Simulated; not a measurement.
# KSrCO3F(011) slab (56 atoms): cost and accuracy of settings, part 3 of 4

Aim: see how far forces, energy and gap of KSrCO3F(011) slab (56 atoms) move when the settings change, and what each change costs. A setting counts as converged where the r.m.s. difference of forces stays under 1 % of the r.m.s. force.

Kohn-Sham DFT, PBE, PAW (set soft_2), plane waves.

The cell: 8 K, 8 Sr, 8 C, 24 O and 8 F. Beside vacuum, support functions can miss their usual error bounds without a warning.

So far. Step 6 (Cutoff 600 eV): Forces differ from the reference by 5.3 meV/Å r.m.s., 0.15 % of their size, well within a tolerance of 1 %; the energy by -4.1 meV/atom. It took 47 s and 10 cycles; the reference's time can't be set against it, since the two runs asked for unlike analyses. Step 7 (Spin polarised): Forces differ from the reference by 0.025 meV/Å r.m.s., 7.0e-4 % of their size. It took 43 s and 15 cycles; the reference's time can't be set against it, since the two runs asked for unlike analyses.

### 8. Isolated slab (cell lengthened by the program)

Periodic images along the normal couple through the vacuum; this run cuts them off.

Contents of input.yaml:

```yaml
crystal:
  lattice:
    - [10.5196, 0.0, 0.0]
    - [-5.2598, 13.084, 0.0]
    - [0.0, 0.0, 20.45744]
  atoms:
    [... the 56 atom lines of step 2 ...]
  periodic: [true, true, false]
kpoints:
  mp_grid: { grid: [2, 1, 1] }
hamiltonian:
  xc: pbe
scf:
  occupations: { method: fermi_dirac, width: 0.05 }
output:
  forces: true
  populations: true
  dos:
    method: { smearing: { sigma: 0.1 } }
    de: 0.1
    projected: { site_lists: { C: [C], F: [F], K: [K], O: [O], Sr: [Sr] } }
  eigenvalues: true
  write_density: true
  write_potential: true
  volumetric_format: npy
```

Started as:

```console
$ dft run input.yaml --threads 8 --pin off --max-ram 15872MiB --backend cpu --events-out ev --progress --plain --runs-dir out
```

Numbers of over 12 decimals in the logs are rounded to 6 here.

Log:

```text
Warning: crystal.periodic: the lattice vector that does not repeat stood 0.000° off the slab's normal, 20.457 Å along it as the deck builds it. The run solves the slab on a vector along the normal, 37.101 Å long, with every atom where it was (on the deck's vector they left 13.81 Å outside them, and the widest stretch free of ions among them is 1.43 Å). [...]
crystal.periodic: the lattice vector that does not repeat stood 0.000° off the slab's normal, 20.457 Å along it as the deck builds it. The run solves the slab on a vector along the normal, 37.101 Å long, with every atom where it was (on the deck's vector they left 13.81 Å outside them, [...]
[...]
Crystal: 56 atoms, lattice volume = 5106.583 Å³
Basis set: ecut = 420 eV, 99865 PW (Γ), exchange–correlation on 144×192×500 points (8 copies of the dense FFT grid, shifted against one another)
Bands: 248, of which v1, the nominal top of the filled ones, is band 192 counted from 1 (191 counted from 0)
Symmetry: 1 space group operations
[...]
k-points: 2
[...]
SCF iter   1: F=—  HF=-62780.972065 eV  |F-HF|=—  |Δ(HF+E_count)|=         —  Δρ=2.15e-3  dr2=3.67e-1  ethr=1.77e-3  ⟨swp⟩=12.5  Hψ=3476  notcnv=0  defer=79
[...]
SCF iter   9: F=—  HF=-62780.917244 eV  |F-HF|=—  |Δ(HF+E_count)|=   3.14e-7  Δρ=2.23e-6  dr2=1.52e-7  ethr=2.90e-10  ⟨swp⟩=3.0  Hψ=822  notcnv=0  defer=99
SCF iter  10: F=-62780.917244 eV  HF=-62780.917244 eV  |F-HF|=2.16e-8  |Δ(HF+E_count)|=   1.19e-7  Δρ=1.01e-6  dr2=3.25e-8  ethr=2.60e-11  ⟨swp⟩=40.5  Hψ=7024  notcnv=0
SCF 1 converged in 10 iterations: F = -62780.917244 eV  dr2 = 3.25e-8
[...]
SCF converged after 10 iterations
Free energy (F): -62780.917244 eV
[...]
Internal energy: -62780.917243 eV  (E = F + TS)
E sigma→0 (E₀):  -62780.917243 eV
Entropy (-TS):   -0.000001 eV (-0.000 meV/atom)
Fermi energy:    -4.448982 eV
[...]
Σ components = -62780.917244   (vs F -62780.917244, Δ=0.00e0)
--- Forces (eV/Å), atoms counted from 1 ---
  atom   1  K      0.04933980    -0.39083611    -0.23134512
  atom   2  Sr    -0.29688871     2.43447783    -1.17859783
  atom   3  C      1.88270166     4.36829307     3.91394900
  atom   4  O     -2.18165295    -1.74791111    -1.01840675
[...]
atom  56  F     -0.12086955     0.86189913    -1.04462701
  max |Σ_I F_I| component: 2.16e-4 eV/Å
--- Band table (eV) ---
[...]
° read free of the cell's end (the report's vacuum.weakly_bound_levels)
  °? not known for the slab's own: over its row's bound_up_to_ev there, or no deeper under its free states than its continued_xc_part_ev in size
--- Löwdin populations: 56 sites ---
  site symbol       q [e]
     0      K      8.1627
     1     Sr      8.1844
     2      C      3.3330
[...]
55      F      7.7856
  spilling = 0.010659 (of n_electrons = 384.000000)
```

It took 58 s on 8 threads of Arm Neoverse V2, shared host; peak memory 11 GiB; 7.3 min of CPU time.

The program notes that it set the height of the cell itself.

Forces differ from the reference by 3.4 meV/Å r.m.s., 0.092 % of their size; the gap by -0.011 eV. It took 58 s and 10 cycles; the reference's time can't be set against it, since the two runs asked for unlike analyses.

Numbers from this run:

| Item | Value |
| --- | --- |
| free energy | -62780.9172 eV |
| free energy per atom | -1121.0878 eV/atom |
| SCF cycles | 10 |
| r.m.s. force component | 3.664 eV/Å |
| longest force | 21.91 eV/Å |
| Fermi energy | -4.449 eV |
| gap (highest filled to lowest empty level) | 1.546 eV |
| potential 4.5 Å over the upper face | 4.513 eV |
| potential 4.5 Å under the lower face | 4.385 eV |
| spilling of the projection | 0.01066 |

Length of the force by element and coordination:

| element | coordination | atoms | mean length of the force (eV/Å) | spread | least | most |
| --- | --- | --- | --- | --- | --- | --- |
| C | all | 8 | 10.7 | 4.76 | 6.10 | 21.8 |
| F | all | 8 | 0.912 | 0.422 | 0.163 | 1.40 |
| F | 2 | 4 | 1.16 | 0.193 | 0.875 | 1.40 |
| F | 5 | 4 | 0.661 | 0.439 | 0.163 | 1.36 |
| K | all | 8 | 0.566 | 0.22 | 0.312 | 0.962 |
| K | 6 | 4 | 0.700 | 0.209 | 0.376 | 0.962 |
| K | 7 | 4 | 0.432 | 0.131 | 0.312 | 0.636 |
| O | all | 24 | 5.16 | 4.45 | 0.434 | 21.9 |
| O | 3 | 8 | 4.83 | 2.59 | 1.89 | 10.1 |
| O | 4 | 4 | 3.18 | 1.77 | 1.32 | 5.35 |
| O | 5 | 12 | 6.03 | 5.66 | 0.434 | 21.9 |
| Sr | all | 8 | 1.95 | 0.675 | 0.969 | 2.91 |
| Sr | 6 | 4 | 2.01 | 0.645 | 1.01 | 2.72 |
| Sr | 7 | 4 | 1.89 | 0.699 | 0.969 | 2.91 |

Löwdin charges by element and coordination (they lack the spilled electrons, 0.073 e an atom on average):

| element | coordination | atoms | mean charge (e) | spread | least | most |
| --- | --- | --- | --- | --- | --- | --- |
| C | all | 8 | 0.656 | 0.0251 | 0.612 | 0.700 |
| F | all | 8 | -0.790 | 0.0049 | -0.797 | -0.784 |
| F | 2 | 4 | -0.795 | 0.0013 | -0.797 | -0.794 |
| F | 5 | 4 | -0.786 | 8.0e-4 | -0.786 | -0.784 |
| K | all | 8 | 0.845 | 0.006 | 0.837 | 0.856 |
| K | 6 | 4 | 0.850 | 0.0043 | 0.846 | 0.856 |
| K | 7 | 4 | 0.840 | 0.0016 | 0.837 | 0.842 |
| O | all | 24 | -0.666 | 0.0997 | -0.855 | -0.464 |
| O | 3 | 8 | -0.636 | 0.0907 | -0.747 | -0.464 |
| O | 4 | 4 | -0.667 | 0.113 | -0.855 | -0.566 |
| O | 5 | 12 | -0.687 | 0.0954 | -0.803 | -0.486 |
| Sr | all | 8 | 1.80 | 0.0182 | 1.77 | 1.82 |
| Sr | 6 | 4 | 1.82 | 0.0046 | 1.81 | 1.82 |
| Sr | 7 | 4 | 1.78 | 0.0073 | 1.77 | 1.79 |

Density of states as counts of states in windows of 1 eV (from the Fermi level), total and the larger projections:

| from (eV) | to (eV) | total | O p | F p | C p | O s |
| --- | --- | --- | --- | --- | --- | --- |
| -14 | -11 | 0.0 | 0.0 | 0.0 | 0.0 | 0.0 |
| -11 | -10 | 9.9 | 5.8 | 0.0 | 0.8 | 2.2 |
| -10 | -9 | 12.8 | 8.0 | 0.0 | 1.7 | 2.2 |
| -9 | -8 | 17.3 | 10.6 | 0.0 | 2.9 | 2.6 |
| -8 | -7 | 13.5 | 8.6 | 0.1 | 3.2 | 1.2 |
| -7 | -6 | 28.8 | 7.0 | 17.2 | 2.0 | 1.4 |
| -6 | -5 | 14.8 | 8.5 | 5.6 | 0.1 | 0.0 |
| -5 | -4 | 19.4 | 18.1 | 0.2 | 0.1 | 0.1 |
| -4 | -3 | 35.4 | 20.4 | 13.4 | 0.2 | 0.1 |
| -3 | -2 | 26.3 | 15.4 | 9.8 | 0.1 | 0.1 |
| -2 | -1 | 10.1 | 9.7 | 0.0 | 0.1 | 0.0 |
| -1 | 0 | 3.8 | 3.6 | 0.0 | 0.0 | 0.0 |
| 0 | 1 | 1.1 | 0.0 | 0.0 | 0.0 | 0.1 |
| 1 | 2 | 9.4 | 0.4 | 0.1 | 0.2 | 0.3 |
| 2 | 3 | 19.1 | 2.6 | 0.1 | 2.9 | 0.2 |
| 3 | 4 | 32.6 | 2.4 | 0.2 | 2.6 | 0.2 |

Between -26 and -14 eV lie 158 more states.

The stored curve holds about 350 of the 384 electrons; the rest, give or take the few that broadening carries across the Fermi level, lie in deeper levels below its range.

The levels nearest the highest filled one (over half full), pooled over k-points and spins:

| level less the highest filled one (eV) | occupation |
| --- | --- |
| -0.383 | 2 |
| -0.301 | 2 |
| -0.126 | 2 |
| -0.0209 | 2 |
| -0.0087 | 2 |
| 0 | 2 |
| 1.55 | 0 |
| 1.90 | 0 |
| 2.01 | 0 |
| 2.05 | 0 |
| 2.29 | 0 |
| 2.42 | 0 |

Planar average of the electrostatic potential energy along the normal, with the Fermi level as zero, after a running mean with a triangular window 4 Å wide at its base:

| height (Å) | potential energy (eV) |
| --- | --- |
| 0.0 | 4.39 |
| 1.0 | 4.39 |
| 2.1 | 4.39 |
| 3.1 | 4.38 |
| 4.2 | 4.38 |
| 5.3 | 4.09 |
| 6.4 | 2.88 |
| 7.4 | -0.45 |
| 8.5 | -4.65 |
| 9.5 | -5.56 |
| 10.5 | -4.30 |
| 11.6 | -4.71 |
| 12.6 | -4.45 |
| 13.7 | -0.91 |
| 14.8 | 3.25 |
| 15.9 | 4.43 |
| 16.9 | 4.51 |
| 18.0 | 4.51 |
| 19.0 | 4.51 |
| 20.0 | 4.51 |
| 21.1 | 4.51 |
| 22.1 | 4.51 |
| 23.3 | 4.51 |
| 24.3 | 4.51 |
| 25.4 | 4.51 |
| 26.4 | 4.51 |
| 27.5 | 4.50 |
| 28.5 | 4.47 |
| 29.5 | 4.41 |
| 30.6 | 4.39 |
| 31.6 | 4.39 |
| 32.8 | 4.39 |
| 33.8 | 4.39 |
| 34.9 | 4.39 |
| 35.9 | 4.39 |
| 37.0 | 4.39 |

### 9. Changed: basis.xc_grid = 4 and scf.mixing.preconditioner = "ldos"

Changed here: basis.xc_grid = 4 and scf.mixing.preconditioner = "ldos".

Contents of input.yaml:

```yaml
crystal:
  lattice:
    - [10.5196, 0.0, 0.0]
    - [-5.2598, 13.084, 0.0]
    - [0.0, 0.0, 20.45744]
  atoms:
    [... the 56 atom lines of step 2 ...]
kpoints:
  mp_grid: { grid: [2, 1, 1] }
hamiltonian:
  xc: pbe
scf:
  occupations: { method: fermi_dirac, width: 0.05 }
  mixing: { preconditioner: ldos }
output:
  forces: true
  populations: true
  dos:
    method: { smearing: { sigma: 0.08 } }
    de: 0.1
    projected: { site_lists: { C: [C], F: [F], K: [K], O: [O], Sr: [Sr] } }
  eigenvalues: true
basis:
  xc_grid: 4
```

Log:

```text
[...]
Crystal: 56 atoms, lattice volume = 2815.730 Å³
Basis set: ecut = 420 eV, 55111 PW (Γ), exchange–correlation on 288×384×576 points (64 copies of the dense FFT grid, shifted against one another)
Bands: 248, of which v1, the nominal top of the filled ones, is band 192 counted from 1 (191 counted from 0)
Symmetry: 1 space group operations
[...]
k-points: 2
[...]
SCF iter   1: F=—  HF=-62780.951849 eV  |F-HF|=—  |Δ(HF+E_count)|=         —  Δρ=2.84e-3  dr2=3.03e-1  ethr=1.77e-3  ⟨swp⟩=9.5  Hψ=2805  notcnv=0  defer=76
SCF iter   2: F=—  HF=-62781.276829 eV  |F-HF|=—  |Δ(HF+E_count)|=   3.25e-1  Δρ=7.01e-3  dr2=1.55e0  ethr=7.89e-5  ⟨swp⟩=4.0  Hψ=1100  notcnv=0  defer=99
[...]
SCF iter   9: F=—  HF=-62780.918723 eV  |F-HF|=—  |Δ(HF+E_count)|=   1.24e-6  Δρ=4.05e-6  dr2=2.98e-7  ethr=5.51e-10  ⟨swp⟩=2.0  Hψ=733  notcnv=0  defer=94
SCF iter  10: F=-62780.918724 eV  HF=-62780.918724 eV  |F-HF|=1.75e-8  |Δ(HF+E_count)|=   2.01e-7  Δρ=1.74e-6  dr2=4.08e-8  ethr=2.60e-11  ⟨swp⟩=24.0  Hψ=3709  notcnv=0
SCF 1 converged in 10 iterations: F = -62780.918724 eV  dr2 = 4.08e-8
[...]
SCF converged after 10 iterations
Free energy (F): -62780.918724 eV
[...]
Internal energy: -62780.918723 eV  (E = F + TS)
E sigma→0 (E₀):  -62780.918723 eV
Entropy (-TS):   -0.000000 eV (-0.000 meV/atom)
Fermi energy:    -0.740588 eV
[...]
Σ components = -62780.918724   (vs F -62780.918724, Δ=0.00e0)
--- Forces (eV/Å), atoms counted from 1 ---
  atom   1  K      0.04934246    -0.39119451    -0.23537972
  atom   2  Sr    -0.29681500     2.43611803    -1.18785101
  atom   3  C      1.88301074     4.36382439     3.90880486
  atom   4  O     -2.18108926    -1.74628903    -1.01430991
[...]
atom  56  F     -0.12084564     0.86039123    -1.04040983
  max |Σ_I F_I| component: 9.09e-5 eV/Å
--- Band table (eV) ---
[...]
--- Löwdin populations: 56 sites ---
  site symbol       q [e]
     0      K      8.1627
     1     Sr      8.1843
     2      C      3.3330
[...]
55      F      7.7855
  spilling = 0.010659 (of n_electrons = 384.000000)
```

Elapsed: 29 s, on 8 threads; peak memory 8 GiB; 3.8 min of CPU time.

Forces differ from the reference by 0.018 meV/Å r.m.s., 5.0e-4 % of their size, well within a tolerance of 1 %.

### 10. Cost against change

Differences are against the plane-wave reference (Kohn-Sham DFT, PBE, PAW (set soft_2), plane waves), whose r.m.s. force component is 3.66 eV/Å. Energies are set beside the reference only for runs with its functional, potentials and electron count. Times are for 8 threads of Arm Neoverse V2, shared host. The reference's time includes the DOS, ELF and grids, which some other runs skip.

| run | Δ force, r.m.s. (meV/Å) | share of r.m.s. force (%) | Δ energy (meV/atom) | Δ gap (eV) | cycles | time | host memory (GiB) |
| --- | --- | --- | --- | --- | --- | --- | --- |
| reference | - | - | - | - | 10 | 28 s | 6.3 |
| functional BLYP | 97.7 | 2.67 | - | -0.023 | 10 | 26 s | 6.3 |
| r2SCAN+rVV10 (500 eV) | 201 | 5.48 | - | 0.524 | 10 | 2.1 min | 14 |
| support functions medium | 8.47 | 0.231 | -5.28 | 6.0e-4 | 13 | 93 s | 6.2 |
| cutoff 600 eV | 5.32 | 0.145 | -4.08 | 7.0e-4 | 10 | 47 s | 11 |
| spin polarised § | 0.025 | 7.0e-4 | 0 | 0 | 15 | 43 s | 9.8 |
| isolated slab (cell lengthened by the program) | 3.37 | 0.0921 | 0.0188 | -0.0108 | 10 | 58 s | 11 |
| basis.xc_grid = 4 and scf.mixing.preconditioner = "ldos" | 0.018 | 5.0e-4 | -0.0077 | -1.0e-4 | 10 | 29 s | 8.0 |

§ No starting moments were typed, so this run doesn't test for magnetism.

### 11. The reference in detail

The comparisons rest on this run, so its electronic structure is set out here.

Neighbours are counted within 1.73 Å (O-C), 3.43 Å (O-K), 3.23 Å (O-Sr), 3.46 Å (F-K), 2.95 Å (F-Sr).

Length of the force by element and coordination:

| element | coordination | atoms | mean length of the force (eV/Å) | spread | least | most |
| --- | --- | --- | --- | --- | --- | --- |
| C | all | 8 | 10.7 | 4.76 | 6.10 | 21.8 |
| F | all | 8 | 0.913 | 0.424 | 0.160 | 1.40 |
| F | 2 | 4 | 1.17 | 0.195 | 0.877 | 1.40 |
| F | 5 | 4 | 0.659 | 0.438 | 0.160 | 1.36 |
| K | all | 8 | 0.565 | 0.219 | 0.312 | 0.960 |
| K | 6 | 4 | 0.697 | 0.209 | 0.374 | 0.960 |
| K | 7 | 4 | 0.433 | 0.132 | 0.312 | 0.638 |
| O | all | 24 | 5.15 | 4.45 | 0.432 | 21.9 |
| O | 3 | 8 | 4.83 | 2.59 | 1.89 | 10.1 |
| O | 4 | 4 | 3.18 | 1.77 | 1.33 | 5.35 |
| O | 5 | 12 | 6.03 | 5.66 | 0.432 | 21.9 |
| Sr | all | 8 | 1.95 | 0.675 | 0.965 | 2.90 |
| Sr | 6 | 4 | 2.02 | 0.645 | 1.02 | 2.73 |
| Sr | 7 | 4 | 1.88 | 0.697 | 0.965 | 2.90 |

Löwdin charges by element and coordination (they lack the spilled electrons, 0.073 e an atom on average):

| element | coordination | atoms | mean charge (e) | spread | least | most |
| --- | --- | --- | --- | --- | --- | --- |
| C | all | 8 | 0.656 | 0.0251 | 0.612 | 0.700 |
| F | all | 8 | -0.790 | 0.0049 | -0.797 | -0.784 |
| F | 2 | 4 | -0.795 | 0.0013 | -0.797 | -0.794 |
| F | 5 | 4 | -0.786 | 8.0e-4 | -0.786 | -0.784 |
| K | all | 8 | 0.845 | 0.006 | 0.837 | 0.856 |
| K | 6 | 4 | 0.850 | 0.0043 | 0.846 | 0.856 |
| K | 7 | 4 | 0.840 | 0.0016 | 0.837 | 0.842 |
| O | all | 24 | -0.666 | 0.0997 | -0.855 | -0.464 |
| O | 3 | 8 | -0.636 | 0.0908 | -0.747 | -0.464 |
| O | 4 | 4 | -0.667 | 0.113 | -0.855 | -0.566 |
| O | 5 | 12 | -0.687 | 0.0953 | -0.804 | -0.486 |
| Sr | all | 8 | 1.80 | 0.0182 | 1.77 | 1.82 |
| Sr | 6 | 4 | 1.82 | 0.0046 | 1.81 | 1.82 |
| Sr | 7 | 4 | 1.78 | 0.0073 | 1.77 | 1.79 |

States in the cell by windows of 1 eV, zero at the Fermi level; the larger projections on atomic orbitals stand beside the total:

| from (eV) | to (eV) | total | O p | F p | C p | Sr p | K p |
| --- | --- | --- | --- | --- | --- | --- | --- |
| -18 | -17 | 32.7 | 0.4 | 0.2 | 0.5 | 28.7 | 0.0 |
| -17 | -16 | 9.1 | 0.1 | 0.1 | 0.0 | 8.4 | 0.1 |
| -16 | -15 | 22.9 | 0.1 | 0.0 | 0.0 | 0.0 | 22.6 |
| -15 | -14 | 25.1 | 0.1 | 0.0 | 0.0 | 0.0 | 24.8 |
| -14 | -11 | 0.0 | 0.0 | 0.0 | 0.0 | 0.0 | 0.0 |
| -11 | -10 | 9.9 | 5.8 | 0.0 | 0.8 | 0.1 | 0.1 |
| -10 | -9 | 12.9 | 8.1 | 0.0 | 1.8 | 0.1 | 0.0 |
| -9 | -8 | 17.1 | 10.6 | 0.0 | 2.9 | 0.1 | 0.1 |
| -8 | -7 | 13.8 | 8.8 | 0.1 | 3.2 | 0.0 | 0.0 |
| -7 | -6 | 28.6 | 6.7 | 17.3 | 1.9 | 0.2 | 0.0 |
| -6 | -5 | 14.8 | 8.5 | 5.5 | 0.1 | 0.1 | 0.0 |
| -5 | -4 | 19.4 | 18.2 | 0.2 | 0.1 | 0.1 | 0.0 |
| -4 | -3 | 35.5 | 20.6 | 13.3 | 0.2 | 0.2 | 0.0 |
| -3 | -2 | 26.1 | 15.1 | 9.9 | 0.1 | 0.1 | 0.0 |
| -2 | -1 | 10.2 | 9.7 | 0.0 | 0.1 | 0.0 | 0.0 |
| -1 | 0 | 3.6 | 3.5 | 0.0 | 0.0 | 0.0 | 0.0 |
| 0 | 1 | 1.2 | 0.0 | 0.0 | 0.0 | 0.0 | 0.0 |
| 1 | 2 | 9.5 | 0.4 | 0.1 | 0.2 | 0.0 | 0.0 |
| 2 | 3 | 19.3 | 2.6 | 0.1 | 2.9 | 0.0 | 0.0 |
| 3 | 4 | 32.5 | 2.4 | 0.2 | 2.6 | 0.0 | 0.0 |

Between -26 and -18 eV lie 68 more states.

The stored curve holds about 350 of the 384 electrons; the rest, give or take the few that broadening carries across the Fermi level, lie in deeper levels below its range.

The levels nearest the highest filled one (over half full), pooled over k-points and spins:

| level less the highest filled one (eV) | occupation |
| --- | --- |
| -0.384 | 2 |
| -0.302 | 2 |
| -0.127 | 2 |
| -0.0209 | 2 |
| -0.0095 | 2 |
| 0 | 2 |
| 1.56 | 0 |
| 1.91 | 0 |
| 2.02 | 0 |
| 2.06 | 0 |
| 2.30 | 0 |
| 2.43 | 0 |

Planar average of the electrostatic potential energy along the normal, with the Fermi level as zero, after a running mean with a triangular window 4 Å wide at its base:

| height (Å) | potential energy (eV) |
| --- | --- |
| 0.0 | 4.46 |
| 0.6 | 4.45 |
| 1.1 | 4.45 |
| 1.7 | 4.44 |
| 2.3 | 4.44 |
| 2.8 | 4.43 |
| 3.6 | 4.43 |
| 4.1 | 4.42 |
| 4.7 | 4.37 |
| 5.3 | 4.15 |
| 5.8 | 3.70 |
| 6.4 | 2.84 |
| 7.0 | 1.23 |
| 7.5 | -0.89 |
| 8.1 | -3.23 |
| 8.7 | -5.13 |
| 9.2 | -5.63 |
| 9.8 | -5.22 |
| 10.5 | -4.39 |
| 11.1 | -4.20 |
| 11.6 | -4.77 |
| 12.2 | -4.89 |
| 12.8 | -4.00 |
| 13.4 | -2.19 |
| 13.9 | 0.24 |
| 14.5 | 2.30 |
| 15.1 | 3.61 |
| 15.6 | 4.27 |
| 16.2 | 4.46 |
| 16.8 | 4.48 |
| 17.5 | 4.48 |
| 18.0 | 4.47 |
| 18.6 | 4.47 |
| 19.2 | 4.47 |
| 19.7 | 4.46 |
| 20.3 | 4.46 |

Electrostatic potential energy in the cb plane at fractional x = 0.397, with atoms of K and C and O within 0.2 Å of it. With pseudopotentials it is smooth inside the atoms' cores, unlike the true potential.

Values in eV, 13 rows by 16 columns, each cell a mean:
```
  4   4   4   4   4   4   2 -13 -26  -5  -6 -29  -7   3   4   4
  4   4   4   4   5   3  -6   1  -1   1   1  -1   1   2   3   3
  4   4   4   4   5   4   0   0  -1  -2   0  -4  -2   1   3   3
  4   4   4   4   4   4   1  -5  -5   0   0  -3  -1   2   3   3
  4   4   4   4   3   2   1  -1  -1   1   1   1   2   4   4   4
  4   4   4   4   3   2   1  -2  -6  -1   1  -5 -25   2   5   4
  4   4   4   4   4   3   2 -11 -31 -11  -2 -26 -16   3   4   4
  4   4   4   4   5   5   4  -2 -13  -2   0 -14   1   3   4   4
  4   4   4   4   5   5   1   2   1  -2   2   0   0   2   3   4
  4   4   4   4   4   4   3  -2  -2  -1   0  -4  -2   2   3   4
  4   4   4   4   3   3   1  -2  -2   0   1   0   2   4   4   4
  4   4   4   3   3   2   0  -1  -1   0   2   1  -4   3   5   4
  4   4   4   3   3   2   0 -11 -22  -4   1 -17 -24   3   5   4
```
Columns run along c (16.0 Å, from fractional 0.05 to 0.83 of the cell; values clipped at the 3rd and 97th percentile), rows up along b (14.1 Å). Atoms in or near the plane, at fractional coordinates: K at (0.45, 0.49), C at (0.63, 0.03), O at (0.60, 0.46), K at (0.44, 0.99), O at (0.59, 0.96).

ELF in the cb plane at fractional x = 0.397, with atoms of K and C and O within 0.2 Å of it. It is the smooth field of the valence electrons, not physical close to the nuclei.

Values, 13 rows by 16 columns, each cell a mean:
```
0.00 0.00 0.00 0.00 0.00 0.03 0.15 0.12 0.61 0.78 0.22 0.66 0.67 0.40 0.06 0.00
0.00 0.00 0.00 0.00 0.01 0.10 0.58 0.68 0.15 0.18 0.22 0.17 0.39 0.09 0.00 0.00
0.00 0.00 0.00 0.00 0.00 0.08 0.47 0.53 0.09 0.37 0.79 0.20 0.30 0.19 0.00 0.00
0.00 0.00 0.00 0.00 0.00 0.02 0.06 0.03 0.12 0.09 0.31 0.08 0.24 0.11 0.02 0.01
0.00 0.00 0.00 0.00 0.00 0.00 0.00 0.01 0.09 0.06 0.01 0.01 0.16 0.52 0.47 0.06
0.00 0.00 0.00 0.00 0.00 0.00 0.00 0.00 0.18 0.36 0.09 0.06 0.41 0.77 0.52 0.04
0.00 0.00 0.00 0.00 0.00 0.01 0.03 0.03 0.68 0.80 0.43 0.53 0.62 0.46 0.08 0.00
0.00 0.00 0.00 0.00 0.00 0.06 0.32 0.33 0.26 0.52 0.15 0.41 0.72 0.29 0.01 0.00
0.00 0.00 0.00 0.00 0.01 0.11 0.59 0.68 0.11 0.41 0.66 0.13 0.13 0.06 0.00 0.00
0.00 0.00 0.00 0.00 0.00 0.05 0.23 0.19 0.04 0.22 0.58 0.12 0.48 0.25 0.00 0.00
0.00 0.00 0.00 0.00 0.00 0.01 0.01 0.02 0.11 0.08 0.03 0.01 0.07 0.20 0.23 0.04
0.00 0.00 0.00 0.00 0.00 0.00 0.00 0.01 0.07 0.07 0.01 0.01 0.29 0.71 0.66 0.11
0.00 0.00 0.00 0.00 0.00 0.00 0.01 0.05 0.65 0.76 0.21 0.29 0.56 0.55 0.24 0.02
```
Columns run along c (16.0 Å, from fractional 0.00 to 0.78 of the cell), rows up along b (14.1 Å). Atoms in or near the plane, at fractional coordinates: K at (0.45, 0.49), C at (0.63, 0.03), O at (0.60, 0.46), K at (0.44, 0.99), O at (0.59, 0.96).

Mean Löwdin charges: C +0.66, F -0.79, K +0.84, O -0.67, Sr +1.80 e (they miss 1.1 % of the electrons, so they add up to more than the cell's charge). The potential stands 5.28 eV above the highest filled level over the upper face and 5.24 eV under the lower one, a reading of the ionisation potential at this level on the run's k-points, but a rough one: there is no dipole correction, and the values are taken inside the vacuum, not at the faces.

(Part 3 of 4 ends here.)

[Logs are printed without paths, hosts, clocks, repeated set-up lines and the standing remarks that a program may print on its own settings, such as how far it seeks lower states.]

[Hosts, paths, dates, database ids (printed as entryN), source tags and the programs' standing remarks are cut or masked in the printed files.]
